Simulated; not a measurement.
In doubt: masses and optical values from hybrid runs of this build are listed as unsure (in some of the runs), which bears on the screening that GW takes from such a start; one-shot GW on d or f shells is unsure (in some of the runs), so the values of those runs are not to be relied on.

The crystal is Cs2CoAgF6 (Fm-3m).

```yaml
crystal:
  lattice:
    - [0.00000, 4.47297, 4.47297]
    - [4.47297, 0.00000, 4.47297]
    - [4.47297, 4.47297, 0.00000]
  atoms:
    - { symbol: Cs, position: [0.25000, 0.25000, 0.25000] }
    - { symbol: Cs, position: [0.75000, 0.75000, 0.75000] }
    - { symbol: Co, position: [0.00000, 0.00000, 0.00000] }
    - { symbol: Ag, position: [0.50000, 0.50000, 0.50000] }
    - { symbol: F, position: [0.21275, 0.21275, 0.78725] }
    - { symbol: F, position: [0.21275, 0.78725, 0.78725] }
    - { symbol: F, position: [0.78725, 0.78725, 0.21275] }
    - { symbol: F, position: [0.21275, 0.78725, 0.21275] }
    - { symbol: F, position: [0.78725, 0.21275, 0.78725] }
    - { symbol: F, position: [0.78725, 0.21275, 0.21275] }
```

The cell is the Materials Project's (PBE, PBE+U or r2SCAN) relaxed one; the ions were relaxed with PBE or PBE+U in the database cell. Spin-orbit coupling is left out unless a run names it.

Gaps computed with an electronic-structure code without a self-energy: HSE06 4.37 eV, r2SCAN 1.89 eV and PBE0 5.14 eV.

Question: What gap should G0W0 on HSE06 give (4×4×4 mesh, 981 empty bands, screening to 180 eV, PAW set soft_1 files)?

About 5.65 eV: on its mesh the run moves the gap from 4.37 eV by +1.28 eV. A band edge moves to another state on the way. Among the scalar-relativistic levels given, PBE0 is nearest (−0.51 eV). Bands and cutoff are finite, so the gap is not at the basis limit. The miss can reach some tenths of an eV and take either sign; the mesh is an error of its own. The runs have no spin polarisation. For a closed low-spin shell that is the natural state; where a d or f shell is open it is a constraint, and the gap is then not the crystal's own. A d shell, filled or nearly so, lies near the gap. One-shot GW converges very slowly in bands there, not always from below, and on a semilocal start the gap tends to come out low; starts rich in exact exchange can overshoot instead. With d states at the gap, one-shot GW leans hard on its start. The many-body steps are scalar-relativistic: spin-orbit coupling is not in them.

Measured cost of this study's runs, whether or not they are used above (Cs2CoAgF6, 10 atoms, k-mesh 4×4×4), all on 1 × NVIDIA H100 80GB HBM3 (shared by up to 6 runs) with 2 threads of AMD EPYC 7R13 (Zen 3), shared host:

| run | level | cutoff | empty bands | screening cutoff | frequencies | wall time |
| --- | --- | --- | --- | --- | --- | --- |
| SCF and bands | HSE06 | 420 eV | – | – | – | 44 s |
| SCF and bands | r2SCAN | 500 eV | – | – | – | 7.6 s |
| G0W0 | HSE06 | 420 eV | 981 | 180 eV | contour deformation | 3.6 min |
| SCF and bands | PBE0 | 420 eV | – | – | – | 52 s |

[Paths, hosts, dates, memory and timing lines, banners, echoed tables and standing remarks are left out of the program output.]

[Logs are printed without paths, hosts, clocks, repeated set-up lines and the standing remarks that a program may print on its own settings, such as how far it seeks lower states.]

[Runs of the session that timed out or met a known fault of the program may be left out.]

[Cells called generated may have been cut or substituted from an entry of the Crystallography Open Database or the Materials Project.]

[Hosts, paths, dates, database ids (printed as entryN), source tags and the programs' standing remarks are cut or masked in the printed files.]
